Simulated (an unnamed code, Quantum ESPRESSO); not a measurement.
## RbCaH3 (Pm-3m): what goes wrong in a phonon run

Aim: a sound run on RbCaH3 (Pm-3m), then inputs with one fault each.

Program: Quantum ESPRESSO 7.5. Level of theory: DFT LDA, scalar-relativistic, plane waves, JTH PAW pseudopotentials. Results are calculated unless marked as measured.

### 1. The structure

It takes space group Pm-3m (No. 221, cubic). Conventional cell: a = 4.400 Å, b = 4.400 Å, c = 4.400 Å, α = 90.00°, β = 90.00°, γ = 90.00°. Nearest to Rb lie 12 H at 3.11 Å. Nearest to Ca lie 6 H at 2.20 Å. H has 2 Ca at 2.20 Å and 8 H at 3.11 Å and 4 Rb at 3.11 Å nearest. Farther neighbours are not listed.

Coordinates:

```cif
data_structure
_symmetry_space_group_name_H-M 'Pm-3m'
_symmetry_Int_Tables_number 221
_cell_length_a 4.3999
_cell_length_b 4.3999
_cell_length_c 4.3999
_cell_angle_alpha 90.000
_cell_angle_beta 90.000
_cell_angle_gamma 90.000
_cell_volume 85.18
loop_
_atom_site_label
_atom_site_type_symbol
_atom_site_symmetry_multiplicity
_atom_site_Wyckoff_symbol
_atom_site_fract_x
_atom_site_fract_y
_atom_site_fract_z
_atom_site_occupancy
Rb1 Rb 1 a 0.00000 0.00000 0.00000 1
Ca1 Ca 1 b 0.50000 0.50000 0.50000 1
H1 H 3 c 0.00000 0.50000 0.50000 1
```

### 2. Ground state

The response is built on this ground state, so it is converged far tighter than an energy would need. With a gap, occupations are fixed, which also allows the response to an electric field.

Contents of scf.in:

```
&control
   calculation = 'scf'
   prefix = 'x'
   outdir = './tmp'
   pseudo_dir = './pseudo'
   tprnfor = .true.
   tstress = .true.
/
&system
   ibrav = 1
   celldm(1) = 8.31463207
   nat = 5
   ntyp = 3
   ecutwfc = 40.0
   ecutrho = 200.0
   occupations = 'fixed'
   nbnd = 13
/
&electrons
   conv_thr = 1.0d-12
   mixing_beta = 0.7
   electron_maxstep = 100
/
ATOMIC_SPECIES
 Rb     85.4678  Rb.upf
 Ca     40.0780  Ca.upf
 H       1.0080  H.upf
ATOMIC_POSITIONS crystal
 Rb     0.000000000   0.000000000   0.000000000
 Ca     0.500000000   0.500000000   0.500000000
 H      0.000000000   0.500000000   0.500000000
 H      0.500000000   0.000000000   0.500000000
 H      0.500000000   0.500000000   0.000000000
K_POINTS automatic
 4 4 4 0 0 0
```

Command:

```console
$ OMP_NUM_THREADS=1 mpirun -n 4 pw.x -nk 4 -in scf.in > scf.out
```

What it wrote:

```text
[banners, grids, parts of the stress and lines that vanish by symmetry left out]
Program PWSCF v.7.5
     file Rb.upf: wavefunction(s)  4S 5S 4P 0P 0D renormalized
     file Ca.upf: wavefunction(s)  4S 3P 0P 3D 0D renormalized
[...]
kinetic-energy cutoff     =      40.0000  Ry
     charge density cutoff     =     200.0000  Ry
     scf convergence threshold =      1.0E-12
[...]
Exchange-correlation= SLA PW NOGX NOGC
                           (   1   4   0   0   0   0   0)
[...]
48 Sym. Ops., with inversion, found
[...]
number of k points=    10
[...]
End of self-consistent calculation
[...]
highest occupied, lowest unoccupied level (ev):     2.6279    5.4674
!    total energy              =    -366.48775591 Ry
[...]
convergence has been achieved in  12 iterations
[...]
atom    1 type  1   force =     0.00000000    0.00000000    0.00000000
     atom    2 type  2   force =     0.00000000    0.00000000    0.00000000
     atom    3 type  3   force =     0.00000000    0.00000000    0.00000000
     atom    4 type  3   force =     0.00000000    0.00000000    0.00000000
     atom    5 type  3   force =     0.00000000    0.00000000    0.00000000
     Total force =     0.000000     Total SCF correction =     0.000000
[...]
total   stress  (Ry/bohr**3)                   (kbar)     P=       -0.61
[...]
XML data file, charge density, pseudopotentials, collected wavefunctions

   JOB DONE.
```

Run time: 4.8 s. Hardware: 4 MPI ranks of Arm Neoverse V2, shared host.

This step gave:

| Property | Result |
| --- | --- |
| volume per atom | 17.04 Å³ |
| pressure | -0.061 GPa |
| gap on the k-mesh | 2.839 eV |

The cell stands at -0.061 GPa, close enough for phonons.

### 3. Linear response at Γ

At q = 0 one unit cell holds all displacements; symmetry groups them into irreducible representations that are solved one by one. The response to a field gives ε∞ and the Born charges, which polar modes need.

Contents of ph.in:

```
phonons
&inputph
   prefix = 'x'
   outdir = './tmp'
   fildyn = 'g.dyn'
   tr2_ph = 1.0d-18
   epsil = .true.
/
0.000000000 0.000000000 0.000000000
```

Command:

```console
$ OMP_NUM_THREADS=1 mpirun -n 4 ph.x -nk 4 -in ph.in > ph.out
```

What it wrote:

```text
[banners, grids, parts of the stress and lines that vanish by symmetry left out]
[banner, memory and clock lines left out]
Program PHONON v.7.5

     ./tmp/x.save/

     file Rb.upf: wavefunction(s)  4S 5S 4P 0P 0D renormalized
     file Ca.upf: wavefunction(s)  4S 3P 0P 3D 0D renormalized
     file H.upf: wavefunction(s)  1S 0S 0P renormalized

     IMPORTANT: XC functional enforced from input :
     Exchange-correlation= PW
                           (   1   4   0   0   0   0   0)
     Any further DFT definition will be discarded
     Please, verify this is what you really want

     G-vector sticks info

     Check: negative core charge=   -0.000005

     negative rho (up, down):  9.985E-05 0.000E+00
     Reading collected, re-writing distributed wavefunctions in ./tmp/

     Number and degeneracy of irreps per q-point
       N         xq(1)         xq(2)         xq(3)   N irreps
       1   0.000000000   0.000000000   0.000000000       5
        3   3   3   3   3

     Calculation of q =    0.0000000   0.0000000   0.0000000

     phonons

     bravais-lattice index     =            1
     lattice parameter (alat)  =       8.3146  a.u.
     unit-cell volume          =     574.8163 (a.u.)^3
     number of atoms/cell      =            5
     number of atomic types    =            3
     kinetic-energy cut-off    =      40.0000  Ry
     charge density cut-off    =     200.0000  Ry
     convergence threshold     =      1.0E-18
     beta                      =       0.7000
     number of iterations used =            4
     Exchange-correlation= PW
                           (   1   4   0   0   0   0   0)

     celldm(1)=    8.31463  celldm(2)=    0.00000  celldm(3)=    0.00000
     celldm(4)=    0.00000  celldm(5)=    0.00000  celldm(6)=    0.00000

     crystal axes: (cart. coord. in units of alat)
               a(1) = (  1.0000  0.0000  0.0000 )
               a(2) = (  0.0000  1.0000  0.0000 )
               a(3) = (  0.0000  0.0000  1.0000 )

     reciprocal axes: (cart. coord. in units 2 pi/alat)
               b(1) = (  1.0000  0.0000  0.0000 )
               b(2) = (  0.0000  1.0000  0.0000 )
               b(3) = (  0.0000  0.0000  1.0000 )

     Atoms inside the unit cell:

     Cartesian axes

     site n.  atom      mass           positions (alat units)
        1  Rb     85.4678   tau(    1) = (    0.00000    0.00000    0.00000  )
        2  Ca     40.0780   tau(    2) = (    0.50000    0.50000    0.50000  )
        3  H       1.0080   tau(    3) = (    0.00000    0.50000    0.50000  )
        4  H       1.0080   tau(    4) = (    0.50000    0.00000    0.50000  )
        5  H       1.0080   tau(    5) = (    0.50000    0.50000    0.00000  )

     Computing dynamical matrix for
                    q = (   0.0000000   0.0000000   0.0000000 )

     49 Sym.Ops. (with q -> -q+G )

     G cutoff =  350.2324  (  27609 G-vectors)     FFT grid: ( 40, 40, 40)
     G cutoff =  280.1859  (  19597 G-vectors)  smooth grid: ( 36, 36, 36)
     number of k points=    10
                       cart. coord. in units 2pi/alat
        k(    1) = (   0.0000000   0.0000000   0.0000000), wk =   0.0312500
        k(    2) = (   0.0000000   0.0000000   0.2500000), wk =   0.1875000
        k(    3) = (   0.0000000   0.0000000  -0.5000000), wk =   0.0937500
        [... further k-points left out ...]

     PseudoPot. # 1 for Rb read from file:
     ./pseudo/Rb.upf
     Pseudo is Projector augmented-wave + core cor, Zval =  9.0
     Shape of augmentation charge: BESSEL

     PseudoPot. # 2 for Ca read from file:
     ./pseudo/Ca.upf
     Pseudo is Projector augmented-wave + core cor, Zval = 10.0
     Shape of augmentation charge: SINC**2

     PseudoPot. # 3 for H  read from file:
     ./pseudo/H.upf
     Pseudo is Projector augmented-wave + core cor, Zval =  1.0
     Shape of augmentation charge: SINC**2

     Mode symmetry, O_h (m-3m)  point group:

     Electric field:
     Dielectric constant
     Born effective charges as d Force / d E

     Atomic displacements:
     There are    5 irreducible representations

     Representation     1      3 modes -  To be done

     Representation     2      3 modes -  To be done

     Representation     3      3 modes -  To be done

     Representation     4      3 modes -  To be done

     Representation     5      3 modes -  To be done

     Alpha used in Ewald sum =   1.9000

     negative rho (up, down):  9.985E-05 0.000E+00

     Electric Fields Calculation

      thresh= 1.000E-02 alpha_mix =  0.700 |ddv_scf|^2 =  4.043E-08

      [... iterations left out ...]
      thresh= 1.830E-10 alpha_mix =  0.700 |ddv_scf|^2 =  1.437E-20

     End of electric fields calculation

          Dielectric constant in cartesian axis

          (       3.460457769       0.000000000       0.000000000 )
          (       0.000000000       3.460457769       0.000000000 )
          (       0.000000000       0.000000000       3.460457769 )

          Effective charges (d Force / dE) in cartesian axis without acoustic sum rule applied (asr)

           atom    1  Rb    Mean Z*:        1.08361
      Ex  (        1.08361        0.00000        0.00000 )
      Ey  (        0.00000        1.08361        0.00000 )
      Ez  (        0.00000        0.00000        1.08361 )
           atom    2  Ca    Mean Z*:        1.74071
      Ex  (        1.74071        0.00000        0.00000 )
      Ey  (        0.00000        1.74071        0.00000 )
      Ez  (        0.00000        0.00000        1.74071 )
           atom    3  H     Mean Z*:       -0.94345
      Ex  (       -1.07147        0.00000        0.00000 )
      Ey  (        0.00000       -0.87945        0.00000 )
      Ez  (        0.00000        0.00000       -0.87945 )
           atom    4  H     Mean Z*:       -0.94345
      Ex  (       -0.87945        0.00000        0.00000 )
      Ey  (        0.00000       -1.07147        0.00000 )
      Ez  (        0.00000        0.00000       -0.87945 )
           atom    5  H     Mean Z*:       -0.94345
      Ex  (       -0.87945        0.00000        0.00000 )
      Ey  (        0.00000       -0.87945        0.00000 )
      Ez  (        0.00000        0.00000       -1.07147 )

          Effective charges Sum: Mean:       -0.00604
             -0.00604        0.00000        0.00000
              0.00000       -0.00604        0.00000
              0.00000        0.00000       -0.00604

          Effective charges (d Force / dE) in cartesian axis with asr applied:
           atom    1  Rb    Mean Z*:        1.08482
      E*x (        1.08482        0.00000        0.00000 )
      E*y (        0.00000        1.08482        0.00000 )
      E*z (        0.00000        0.00000        1.08482 )
           atom    2  Ca    Mean Z*:        1.74192
      E*x (        1.74192        0.00000        0.00000 )
      E*y (        0.00000        1.74192        0.00000 )
      E*z (        0.00000        0.00000        1.74192 )
           atom    3  H     Mean Z*:       -0.94225
      E*x (       -1.07026        0.00000        0.00000 )
      E*y (        0.00000       -0.87824        0.00000 )
      E*z (        0.00000        0.00000       -0.87824 )
           atom    4  H     Mean Z*:       -0.94225
      E*x (       -0.87824        0.00000        0.00000 )
      E*y (        0.00000       -1.07026        0.00000 )
      E*z (        0.00000        0.00000       -0.87824 )
           atom    5  H     Mean Z*:       -0.94225
      E*x (       -0.87824        0.00000        0.00000 )
      E*y (        0.00000       -0.87824        0.00000 )
      E*z (        0.00000        0.00000       -1.07026 )

     Representation #   1 modes #   1   2   3

     Self-consistent Calculation

      thresh= 1.000E-02 alpha_mix =  0.700 |ddv_scf|^2 =  1.004E-08

      [... iterations left out ...]
      thresh= 1.403E-10 alpha_mix =  0.700 |ddv_scf|^2 =  9.821E-20

     End of self-consistent calculation

     Convergence has been achieved

     Representation #   2 modes #   4   5   6

     Self-consistent Calculation

      thresh= 1.000E-02 alpha_mix =  0.700 |ddv_scf|^2 =  1.134E-06

      [... iterations left out ...]
      thresh= 3.557E-10 alpha_mix =  0.700 |ddv_scf|^2 =  6.903E-19

     End of self-consistent calculation

     Convergence has been achieved

     Representation #   3 modes #   7   8   9

     Self-consistent Calculation

      thresh= 1.000E-02 alpha_mix =  0.700 |ddv_scf|^2 =  4.343E-07

      [... iterations left out ...]
      thresh= 3.064E-10 alpha_mix =  0.700 |ddv_scf|^2 =  5.339E-19

     End of self-consistent calculation

     Convergence has been achieved

     Representation #   4 modes #  10  11  12

     Self-consistent Calculation

      thresh= 1.000E-02 alpha_mix =  0.700 |ddv_scf|^2 =  1.125E-08

      [... iterations left out ...]
      thresh= 1.156E-10 alpha_mix =  0.700 |ddv_scf|^2 =  1.088E-19

     End of self-consistent calculation

     Convergence has been achieved

     Representation #   5 modes #  13  14  15

     Self-consistent Calculation

      thresh= 1.000E-02 alpha_mix =  0.700 |ddv_scf|^2 =  2.084E-09

      [... iterations left out ...]
      thresh= 2.802E-10 alpha_mix =  0.700 |ddv_scf|^2 =  4.910E-20

     End of self-consistent calculation

     Convergence has been achieved

     Number of q in the star =    1
     List of q in the star:
          1   0.000000000   0.000000000   0.000000000

          Dielectric constant in cartesian axis

          (       3.460457769       0.000000000       0.000000000 )
          (       0.000000000       3.460457769       0.000000000 )
          (       0.000000000       0.000000000       3.460457769 )

          Effective charges (d Force / dE) in cartesian axis without acoustic sum rule applied (asr)

           atom    1  Rb    Mean Z*:        1.08361
      Ex  (        1.08361        0.00000        0.00000 )
      Ey  (        0.00000        1.08361        0.00000 )
      Ez  (        0.00000        0.00000        1.08361 )
           atom    2  Ca    Mean Z*:        1.74071
      Ex  (        1.74071        0.00000        0.00000 )
      Ey  (        0.00000        1.74071        0.00000 )
      Ez  (        0.00000        0.00000        1.74071 )
           atom    3  H     Mean Z*:       -0.94345
      Ex  (       -1.07147        0.00000        0.00000 )
      Ey  (        0.00000       -0.87945        0.00000 )
      Ez  (        0.00000        0.00000       -0.87945 )
           atom    4  H     Mean Z*:       -0.94345
      Ex  (       -0.87945        0.00000        0.00000 )
      Ey  (        0.00000       -1.07147        0.00000 )
      Ez  (        0.00000        0.00000       -0.87945 )
           atom    5  H     Mean Z*:       -0.94345
      Ex  (       -0.87945        0.00000        0.00000 )
      Ey  (        0.00000       -0.87945        0.00000 )
      Ez  (        0.00000        0.00000       -1.07147 )

          Effective charges Sum: Mean:       -0.00604
             -0.00604        0.00000        0.00000
              0.00000       -0.00604        0.00000
              0.00000        0.00000       -0.00604

          Effective charges (d Force / dE) in cartesian axis with asr applied:
           atom    1  Rb    Mean Z*:        1.08482
      E*x (        1.08482        0.00000        0.00000 )
      E*y (        0.00000        1.08482        0.00000 )
      E*z (        0.00000        0.00000        1.08482 )
           atom    2  Ca    Mean Z*:        1.74192
      E*x (        1.74192        0.00000        0.00000 )
      E*y (        0.00000        1.74192        0.00000 )
      E*z (        0.00000        0.00000        1.74192 )
           atom    3  H     Mean Z*:       -0.94225
      E*x (       -1.07026        0.00000        0.00000 )
      E*y (        0.00000       -0.87824        0.00000 )
      E*z (        0.00000        0.00000       -0.87824 )
           atom    4  H     Mean Z*:       -0.94225
      E*x (       -0.87824        0.00000        0.00000 )
      E*y (        0.00000       -1.07026        0.00000 )
      E*z (        0.00000        0.00000       -0.87824 )
           atom    5  H     Mean Z*:       -0.94225
      E*x (       -0.87824        0.00000        0.00000 )
      E*y (        0.00000       -0.87824        0.00000 )
      E*z (        0.00000        0.00000       -1.07026 )

     Diagonalizing the dynamical matrix

     q = (    0.000000000   0.000000000   0.000000000 )

 **************************************************************************
     freq (    1) =       0.071116 [THz] =       2.372190 [cm-1]
     freq (    2) =       0.071116 [THz] =       2.372190 [cm-1]
     freq (    3) =       0.071116 [THz] =       2.372190 [cm-1]
     freq (    4) =       3.290444 [THz] =     109.757390 [cm-1]
     freq (    5) =       3.290444 [THz] =     109.757390 [cm-1]
     freq (    6) =       3.290444 [THz] =     109.757390 [cm-1]
     freq (    7) =      10.653145 [THz] =     355.350655 [cm-1]
     freq (    8) =      10.653145 [THz] =     355.350655 [cm-1]
     freq (    9) =      10.653145 [THz] =     355.350655 [cm-1]
     freq (   10) =      12.318536 [THz] =     410.902147 [cm-1]
     freq (   11) =      12.318536 [THz] =     410.902147 [cm-1]
     freq (   12) =      12.318536 [THz] =     410.902147 [cm-1]
     freq (   13) =      36.091135 [THz] =    1203.870693 [cm-1]
     freq (   14) =      36.091135 [THz] =    1203.870693 [cm-1]
     freq (   15) =      36.091135 [THz] =    1203.870693 [cm-1]
 **************************************************************************

     Mode symmetry, O_h (m-3m)  point group:

     freq (   1-   3) =          2.4  [cm-1]   --> T_1u G_15  G_4- I
     freq (   4-   6) =        109.8  [cm-1]   --> T_1u G_15  G_4- I
     freq (   7-   9) =        355.4  [cm-1]   --> T_2u G_25  G_5-
     freq (  10-  12) =        410.9  [cm-1]   --> T_1u G_15  G_4- I
     freq (  13-  15) =       1203.9  [cm-1]   --> T_1u G_15  G_4- I
```

Elapsed: 2 min, on 4 MPI ranks; 7.8 min of CPU time.

Read from the output:

| Property | Result |
| --- | --- |
| miss of the charge sum rule | 0.006050 e |
| largest acoustic frequency at the zone centre before the sum rule | 2.37 cm⁻¹ |
| highest optical zone-centre mode (no LO-TO term) | 1204 cm⁻¹ |
| lowest optical zone-centre mode | 109.8 cm⁻¹ |
| mean high-frequency dielectric constant | 3.461 |
| largest Born charge in size (third of the trace) | 1.741 e |

[end of part 1 of 2]

[Host names and launcher messages were left out of these logs when they were recorded.]

[Logs are printed without paths, hosts, clocks, repeated set-up lines and the standing remarks that a program may print on its own settings, such as how far it seeks lower states.]

[Hosts, paths, dates, database ids (printed as entryN), source tags and the programs' standing remarks are cut or masked in the printed files.]
